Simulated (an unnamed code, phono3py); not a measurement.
# SrCl2 (Fm-3m): solver, mesh and scattering choices in phono3py, part 5 of 5

The second- and third-order constants of SrCl2 come from an earlier supercell run; what does phono3py make of them?

Measurements to reproduce:
- thermal conductivity 2.3 W/m/K near room temperature (given in “Predicting the lattice thermal conductivity of solids by solving the Boltzmann transport equation: AFLOW - AAPL an automated, accurate and efficient framework”, 2017, arXiv:1611.05481)

phono3py 4.10.0; DFT RPBE, scalar-relativistic, plane waves, PAW; phono3py on the unnamed code's force constants.

So far, κ at 300 K (W/m/K): step 2 (relaxation-time solution) 0.959; step 17 (solver RTA with coherences (SMM19)) 1.20; step 18 (delta function Gaussian, sigma 0.01 THz) 0.957; step 19 (delta function Gaussian, sigma 0.1 THz) 0.950; step 21 (without dipole term) 0.952.

## (22) A changed mass, third order supercell 2×2×2, supercell 4×4×4

Changing one mass at fixed force constants separates the effect of mass from that of bonding.

Input file phono3py.yaml:

```yaml
phono3py:
  version: "4.10.0"
  frequency_unit_conversion_factor: 15.633302
  symmetry_tolerance: 1.00000e-05

physical_unit:
  atomic_mass: "AMU"
  length: "angstrom"

space_group:
  type: "Fm-3m"
  number: 225
  Hall_symbol: "-F 4 2 3"

primitive_matrix:
- [  1.000000000000000,  0.000000000000000,  0.000000000000000 ]
- [  0.000000000000000,  1.000000000000000,  0.000000000000000 ]
- [  0.000000000000000,  0.000000000000000,  1.000000000000000 ]

supercell_matrix:
- [   2,   0,   0 ]
- [   0,   2,   0 ]
- [   0,   0,   2 ]

# [primitive_cell block left out]
unit_cell:
  lattice:
  - [     0.000000000000000,     3.590749273500000,     3.590749273500000 ] # a
  - [     3.590749273500000,     0.000000000000000,     3.590749273500000 ] # b
  - [     3.590749273500000,     3.590749273500000,     0.000000000000000 ] # c
  points:
  - symbol: Sr # 1
    coordinates: [  0.000000000000000,  0.000000000000000,  0.000000000000000 ]
    mass: 87.620000
    reduced_to: 1
  - symbol: Cl # 2
    coordinates: [  0.250000000000000,  0.250000000000000,  0.250000000000000 ]
    mass: 35.450000
    reduced_to: 2
  - symbol: Cl # 3
    coordinates: [  0.750000000000000,  0.750000000000000,  0.750000000000000 ]
    mass: 35.450000
    reduced_to: 3

# [supercell block left out]
phonon_supercell_matrix:
- [   4,   0,   0 ]
- [   0,   4,   0 ]
- [   0,   0,   4 ]

# [phonon_primitive_cell block left out]
# [phonon_supercell block left out]
nac:
  born_effective_charge:
  - # 1 (Sr)
    - [  2.511764927721853,  0.000000000000000,  0.000000000000000 ]
    - [  0.000000000000000,  2.511764927721853,  0.000000000000000 ]
    - [  0.000000000000000,  0.000000000000000,  2.511764927721853 ]
  - # 2 (Cl)
    - [ -1.255882463860927,  0.000000000000000,  0.000000000000000 ]
    - [  0.000000000000000, -1.255882463860927,  0.000000000000000 ]
    - [  0.000000000000000,  0.000000000000000, -1.255882463860927 ]
  - # 3 (Cl)
    - [ -1.255882463860927,  0.000000000000000,  0.000000000000000 ]
    - [  0.000000000000000, -1.255882463860927,  0.000000000000000 ]
    - [  0.000000000000000,  0.000000000000000, -1.255882463860927 ]
  dielectric_constant:
    - [  2.743242472506736,  0.000000000000000,  0.000000000000000 ]
    - [  0.000000000000000,  2.743242472506736,  0.000000000000000 ]
    - [  0.000000000000000,  0.000000000000000,  2.743242472506736 ]
  unit_conversion_factor: 14.399645
```

Command:

```console
> phono3py phono3py.yaml --mesh 15 15 15 --br --mass 43.810 35.450 35.450 --ts 100 300 600
```

Log:

```text
[banner, memory and clock lines left out]
Rust backend (phonors) using rayon (4 threads).
Running in phono3py.load mode.
Spglib version 2.8.0
----------------------------- General settings -----------------------------
Run mode: conductivity-RTA
HDF5 data compression filter: gzip
Crystal structure was read from "phono3py.yaml".
Supercell (dim): [2 2 2]
Phonon supercell (dim-fc2): [4 4 4]
Primitive matrix:
  [1. 0. 0.]
  [0. 1. 0.]
  [0. 0. 1.]
Spacegroup: Fm-3m (225)
Use -v option to watch primitive cell, unit cell, and supercell structures.
NAC parameters were read from "phono3py.yaml".
fc3 was read from "fc3.hdf5".
fc2 was read from "fc2.hdf5".
----------------------------- Force constants ------------------------------
Max drift of fc3: -0.00000000 (xzx) -0.00000000 (xzx) -0.00000000 (xxz)
Max drift of fc2: 0.00000000 (zz) 0.00000000 (zz)
--------------------------- Calculation settings ---------------------------
Non-analytical term correction (NAC): True
NAC unit conversion factor:  14.39964
BZ integration: Tetrahedron-method
Temperature:  100.0  300.0  600.0
Cutoff frequency: 0.01
Mesh sampling: [ 15 15 15 ]
Generating grid system ... [ 15 15 15 ]
fc3-r2q-transformation over three atoms: True
--------------------------- Phonon calculations ----------------------------
  PRB 50, 13035(R) (1994), PRB 55, 10355 (1997)
  G-cutoff distance: 0.92, Number of G-points: 307, Lambda: 0.16
Running harmonic phonon calculations...
-------------------- Lattice thermal conductivity (RTA) --------------------
Running heat capacity calculations...
Running velocity calculations...
======================= Grid point 0 (1/120) =======================
q-point: ( 0.00  0.00  0.00)
Boundary mean free path (millimeter): 1000.000
Number of triplets: 120
Frequency     group velocity (x, y, z)     |gv|
   0.000   (   0.000    0.000    0.000)    0.000
   0.000   (   0.000    0.000    0.000)    0.000
   0.000   (   0.000    0.000    0.000)    0.000
   3.861   (   0.000    0.000    0.000)    0.000
   3.861   (   0.000    0.000    0.000)    0.000
   3.861   (   0.000    0.000    0.000)    0.000
   4.769   (   0.000    0.000    0.000)    0.000
   4.769   (   0.000    0.000    0.000)    0.000
   4.769   (   0.000    0.000    0.000)    0.000
======================= Grid point 1 (2/120) =======================
q-point: ( 0.07  0.00  0.00)
Boundary mean free path (millimeter): 1000.000
Number of triplets: 344
Frequency     group velocity (x, y, z)     |gv|
   0.458   ( -16.375   16.375   16.375)   28.362
   0.458   ( -16.375   16.375   16.375)   28.362
   0.685   ( -24.399   24.399   24.399)   42.261
   3.859   (   0.162   -0.162   -0.162)    0.281
   3.859   (   0.162   -0.162   -0.162)    0.281
   4.755   (   1.022   -1.022   -1.022)    1.770
   4.755   (   1.022   -1.022   -1.022)    1.770
[...]
[117 grid points left out]
======================= Grid point 802 (120/120) =======================
q-point: (-0.27  0.47  0.20)
Boundary mean free path (millimeter): 1000.000
Number of triplets: 904
Frequency     group velocity (x, y, z)     |gv|
[...]
1.921   ( -12.798   -7.275    0.000)   14.721
   2.844   (   3.777    0.418   -0.000)    3.800
   3.819   (   0.757   29.717   -0.000)   29.727
   4.096   (  -4.074  -23.386    0.000)   23.738
   4.205   (   0.498   27.968   -0.000)   27.972
   4.486   (   3.111  -31.742    0.000)   31.894
   5.242   (   2.180    2.271   -0.000)    3.148
   5.554   (  -0.141   -1.393    0.000)    1.400
=================== End of collection of collisions ===================
----------- Thermal conductivity (W/m-k) with tetrahedron method -----------
#  T(K)        xx         yy         zz         yz         xz         xy
  100.0       4.222      4.222      4.222     -0.000     -0.000      0.000
  300.0       1.402      1.402      1.402     -0.000     -0.000      0.000
  600.0       0.702      0.702      0.702     -0.000     -0.000      0.000

Thermal conductivity related properties were written into
"kappa-m151515.hdf5".
Summary of calculation was written in "phono3py.yaml".
```

Elapsed: 8.3 s, on 4 threads of Arm Neoverse V1, shared host; peak memory 0.26 GiB.

This step gave:

```
κ at 300 K            : 1.402 W/m/K
κ xx, yy, zz at 300 K : 1.402, 1.402, 1.402 W/m/K
```

W/m/K. Kappa, by row:

```csv
T (K),xx,yy,zz,yz,xz,xy
100,4.222,4.222,4.222,0,0,0
300,1.402,1.402,1.402,0,0,0
600,0.702,0.702,0.702,0,0,0
```

Without isotope scattering in either run, κ at 300 K goes from 0.962 to 1.40 W/(m K).

## (23) Mass disorder, third order supercell 2×2×2, supercell 4×4×4

A typed mass variance takes the place of the natural one on the sites of one element, as a model of more or less disorder.

phono3py.yaml is that of step 22.

Command:

```console
> phono3py phono3py.yaml --mesh 15 15 15 --br --isotope --mv 6.1e-05 0.01 0.01 --ts 50 100 150 200 300 400 500 600 800
```

Log:

```text
[banner, memory and clock lines left out]
Rust backend (phonors) using rayon (4 threads).
Running in phono3py.load mode.
Spglib version 2.8.0
----------------------------- General settings -----------------------------
Run mode: conductivity-RTA
HDF5 data compression filter: gzip
Crystal structure was read from "phono3py.yaml".
Supercell (dim): [2 2 2]
Phonon supercell (dim-fc2): [4 4 4]
Primitive matrix:
  [1. 0. 0.]
  [0. 1. 0.]
  [0. 0. 1.]
Spacegroup: Fm-3m (225)
Use -v option to watch primitive cell, unit cell, and supercell structures.
NAC parameters were read from "phono3py.yaml".
fc3 was read from "fc3.hdf5".
fc2 was read from "fc2.hdf5".
----------------------------- Force constants ------------------------------
Max drift of fc3: -0.00000000 (xzx) -0.00000000 (xzx) -0.00000000 (xxz)
Max drift of fc2: 0.00000000 (zz) 0.00000000 (zz)
--------------------------- Calculation settings ---------------------------
Non-analytical term correction (NAC): True
NAC unit conversion factor:  14.39964
BZ integration: Tetrahedron-method
Temperature:  50.0  100.0  150.0  200.0  300.0 ... 800.0
Cutoff frequency: 0.01
Mesh sampling: [ 15 15 15 ]
Generating grid system ... [ 15 15 15 ]
fc3-r2q-transformation over three atoms: True
--------------------------- Phonon calculations ----------------------------
  PRB 50, 13035(R) (1994), PRB 55, 10355 (1997)
  G-cutoff distance: 0.92, Number of G-points: 307, Lambda: 0.16
Running harmonic phonon calculations...
-------------------- Lattice thermal conductivity (RTA) --------------------
Running heat capacity calculations...
Running velocity calculations...
Running isotope scattering calculations with tetrahedron method...
======================= Grid point 0 (1/120) =======================
q-point: ( 0.00  0.00  0.00)
Boundary mean free path (millimeter): 1000.000
Mass variance parameters: 6.10e-05 1.00e-02 1.00e-02
Number of triplets: 120
Frequency     group velocity (x, y, z)     |gv|
   0.000   (   0.000    0.000    0.000)    0.000
   0.000   (   0.000    0.000    0.000)    0.000
   0.000   (   0.000    0.000    0.000)    0.000
   3.209   (   0.000    0.000    0.000)    0.000
   3.209   (   0.000    0.000    0.000)    0.000
   3.209   (   0.000    0.000    0.000)    0.000
   4.769   (   0.000    0.000    0.000)    0.000
   4.769   (   0.000    0.000    0.000)    0.000
   4.769   (   0.000    0.000    0.000)    0.000
======================= Grid point 1 (2/120) =======================
q-point: ( 0.07  0.00  0.00)
Boundary mean free path (millimeter): 1000.000
Mass variance parameters: 6.10e-05 1.00e-02 1.00e-02
Number of triplets: 344
Frequency     group velocity (x, y, z)     |gv|
   0.389   ( -13.795   13.795   13.795)   23.894
   0.389   ( -13.795   13.795   13.795)   23.894
   0.583   ( -20.707   20.707   20.707)   35.865
   3.219   (  -0.677    0.677    0.677)    1.172
   3.219   (  -0.677    0.677    0.677)    1.172
   4.754   (   1.119   -1.119   -1.119)    1.938
   4.754   (   1.119   -1.119   -1.119)    1.938
[...]
[117 grid points left out]
======================= Grid point 802 (120/120) =======================
q-point: (-0.27  0.47  0.20)
Boundary mean free path (millimeter): 1000.000
Mass variance parameters: 6.10e-05 1.00e-02 1.00e-02
Number of triplets: 904
Frequency     group velocity (x, y, z)     |gv|
[...]
1.920   ( -12.711   -7.221    0.000)   14.619
   2.027   (   2.004    0.346   -0.000)    2.034
   2.977   (  -0.742   21.497   -0.000)   21.510
   3.166   (   1.473  -19.849    0.000)   19.904
   3.831   (   0.667   26.884   -0.000)   26.893
   4.090   (  -2.201  -25.459    0.000)   25.554
   5.208   (   2.230    2.267   -0.000)    3.180
   5.548   (   1.182   -1.843    0.000)    2.190
=================== End of collection of collisions ===================
----------- Thermal conductivity (W/m-k) with tetrahedron method -----------
#  T(K)        xx         yy         zz         yz         xz         xy
   50.0       5.519      5.519      5.519     -0.000     -0.000      0.000
  100.0       2.656      2.656      2.656     -0.000     -0.000      0.000
  150.0       1.796      1.796      1.796     -0.000     -0.000      0.000
  200.0       1.364      1.364      1.364     -0.000     -0.000      0.000
  300.0       0.923      0.923      0.923     -0.000     -0.000      0.000
  400.0       0.699      0.699      0.699     -0.000     -0.000      0.000
  500.0       0.562      0.562      0.562     -0.000     -0.000      0.000
  600.0       0.470      0.470      0.470     -0.000     -0.000      0.000
  800.0       0.355      0.355      0.355     -0.000     -0.000      0.000

Thermal conductivity related properties were written into
"kappa-m151515.hdf5".
Summary of calculation was written in "phono3py.yaml".
```

The job ended after 11 s (4 threads; peak memory 0.26 GiB; 39 s of CPU time).

Numbers from this step:

* κ at 300 K: 0.9234 W/m/K
* κ xx, yy, zz at 300 K: 0.9234, 0.9234, 0.9234 W/m/K

W/m/K. Kappa, by row:

```csv
T (K),xx,yy,zz,yz,xz,xy
50,5.519,5.519,5.519,0,0,0
100,2.656,2.656,2.656,0,0,0
150,1.796,1.796,1.796,0,0,0
200,1.364,1.364,1.364,0,0,0
300,0.9234,0.9234,0.9234,0,0,0
400,0.6988,0.6988,0.6988,0,0,0
500,0.5622,0.5622,0.5622,0,0,0
600,0.4704,0.4704,0.4704,0,0,0
800,0.3546,0.3546,0.3546,0,0,0
```

κ at 300 K goes from 0.959 in the base run to 0.923 W/(m K).

## (24) A faulty attempt, third order supercell 2×2×2, supercell 4×4×4

This input was changed on purpose, to see how the program answers.

phono3py.yaml is that of step 23.

Command:

```console
> phono3py phono3py.yaml --mesh 7 7 7 --br --ts 1
```

Log:

```text
[banner, memory and clock lines left out]
Rust backend (phonors) using rayon (4 threads).
Running in phono3py.load mode.
Spglib version 2.8.0
----------------------------- General settings -----------------------------
Run mode: conductivity-RTA
HDF5 data compression filter: gzip
Crystal structure was read from "phono3py.yaml".
Supercell (dim): [2 2 2]
Phonon supercell (dim-fc2): [4 4 4]
Primitive matrix:
  [1. 0. 0.]
  [0. 1. 0.]
  [0. 0. 1.]
Spacegroup: Fm-3m (225)
Use -v option to watch primitive cell, unit cell, and supercell structures.
NAC parameters were read from "phono3py.yaml".
fc3 was read from "fc3.hdf5".
fc2 was read from "fc2.hdf5".
----------------------------- Force constants ------------------------------
Max drift of fc3: -0.00000000 (xzx) -0.00000000 (xzx) -0.00000000 (xxz)
Max drift of fc2: 0.00000000 (zz) 0.00000000 (zz)
--------------------------- Calculation settings ---------------------------
Non-analytical term correction (NAC): True
NAC unit conversion factor:  14.39964
BZ integration: Tetrahedron-method
Temperature:  1.0
Cutoff frequency: 0.01
Mesh sampling: [ 7 7 7 ]
Generating grid system ... [ 7 7 7 ]
fc3-r2q-transformation over three atoms: True
--------------------------- Phonon calculations ----------------------------
  PRB 50, 13035(R) (1994), PRB 55, 10355 (1997)
  G-cutoff distance: 0.92, Number of G-points: 307, Lambda: 0.16
Running harmonic phonon calculations...
-------------------- Lattice thermal conductivity (RTA) --------------------
Running heat capacity calculations...
Running velocity calculations...
======================= Grid point 0 (1/20) =======================
q-point: ( 0.00  0.00  0.00)
Boundary mean free path (millimeter): 1000.000
Number of triplets: 20
Frequency     group velocity (x, y, z)     |gv|
   0.000   (   0.000    0.000    0.000)    0.000
   0.000   (   0.000    0.000    0.000)    0.000
   0.000   (   0.000    0.000    0.000)    0.000
   3.209   (   0.000    0.000    0.000)    0.000
   3.209   (   0.000    0.000    0.000)    0.000
   3.209   (   0.000    0.000    0.000)    0.000
   4.769   (   0.000    0.000    0.000)    0.000
   4.769   (   0.000    0.000    0.000)    0.000
   4.769   (   0.000    0.000    0.000)    0.000
======================= Grid point 1 (2/20) =======================
q-point: ( 0.14  0.00  0.00)
Boundary mean free path (millimeter): 1000.000
Number of triplets: 44
Frequency     group velocity (x, y, z)     |gv|
   0.814   ( -12.754   12.754   12.754)   22.091
   0.814   ( -12.754   12.754   12.754)   22.091
   1.226   ( -19.566   19.566   19.566)   33.889
   3.254   (  -1.572    1.572    1.572)    2.722
   3.254   (  -1.572    1.572    1.572)    2.722
   4.697   (   2.422   -2.422   -2.422)    4.195
   4.697   (   2.422   -2.422   -2.422)    4.195
[...]
[17 grid points left out]
======================= Grid point 77 (20/20) =======================
q-point: (-0.29  0.43  0.14)
Boundary mean free path (millimeter): 1000.000
Number of triplets: 100
Frequency     group velocity (x, y, z)     |gv|
[...]
1.993   (   3.711    0.762   -0.000)    3.788
   2.175   ( -25.848   -7.954    0.000)   27.044
   2.885   (  -2.730   19.225   -0.000)   19.418
   3.232   (   3.751  -14.655    0.000)   15.127
   3.680   (   1.670   25.183   -0.000)   25.238
   4.255   (  -4.089  -23.578    0.000)   23.930
   5.149   (   5.302    4.895   -0.000)    7.216
   5.544   (   2.257   -3.517    0.000)    4.179
=================== End of collection of collisions ===================
----------- Thermal conductivity (W/m-k) with tetrahedron method -----------
#  T(K)        xx         yy         zz         yz         xz         xy
    1.0       0.002      0.002      0.002     -0.000      0.000      0.000

Thermal conductivity related properties were written into
"kappa-m777.hdf5".
Summary of calculation was written in "phono3py.yaml".
```

Elapsed: 1.2 s, on 4 threads; peak memory 0.26 GiB.

The run finished. A setting was moved off its sound value on purpose, so it serves as a test and not as the result.

The fault put into the input: 1 K on a mesh that holds no mode populated at that temperature.

## (25) Results

| Property | Result |
| --- | --- |
| κ at 300 K, RTA, natural isotopes, mesh 15×15×15 | 0.959 W/m/K |
| κ at 300 K, RTA, pure, mesh 15×15×15 | 0.962 W/m/K |
| κ at 300 K, LBTE, mesh 11×11×11 | 0.918 W/m/K |
| κ at 300 K, with coherences, mesh 15×15×15 | 1.20 W/m/K |
| κ at 300 K, no dipole term, mesh 15×15×15 | 0.952 W/m/K |

In words: On these constants κ of SrCl2 at 300 K is 0.959 W/(m K) in the base run, by relaxation time; smearing and coherences move that between 0.950 and 1.20. The full solution gives 0.918 W/(m K) (phono3py, mesh 11×11×11). On the same constants and mesh the unnamed code's figure, which includes its coherence part, and phono3py's, which doesn't, differ by up to 39 %; with phono3py's own coherence part added, which is defined differently, the largest difference is 1.8 %. The last step of the mesh series (23 to 29) moves κ at 300 K by +1.7 %, while the coarsest mesh gives 53 % of the densest value. Normal processes make 45 % of the three-phonon scattering at 300 K, weighting modes by their heat capacity. A boundary length of 0.03 µm leaves 82 % of κ at 300 K. A boundary length of 0.3 µm leaves 97 % of κ at 300 K. Scaling the mass of Sr by 0.5 at fixed force constants, a model exercise, multiplies the isotope-free κ by 1.46. A mass variance of 0.01 on the Cl sites leaves 96 % of the base value. A measured thermal conductivity near room temperature is 2.3 W/m/K (arXiv:1611.05481); the calculated 0.918 W/m/K differs by -60 %. The relaxed cell is 9 % larger in volume than the database cell, which softens most phonons and usually lowers κ; no run here tested that. Missing scattering can't explain a value that is too low; the supercell, the cutoff, the meshes, the functional and the use of 0 K frequencies can. The cell of these runs is 9 % larger in volume than the database cell; frequencies and all that rests on them shift with it.

[Logs are printed without paths, hosts, clocks, repeated set-up lines and the standing remarks that a program may print on its own settings, such as how far it seeks lower states.]

[Hosts, paths, dates, database ids (printed as entryN), source tags and the programs' standing remarks are cut or masked in the printed files.]

[A step with changed settings may run another functional than the one named; its input shows which.]

[Pressures of single members of a volume series are the stress at the run's cutoff; with an incomplete basis they can lie off −dE/dV of the same runs, and they are not shown converged.]
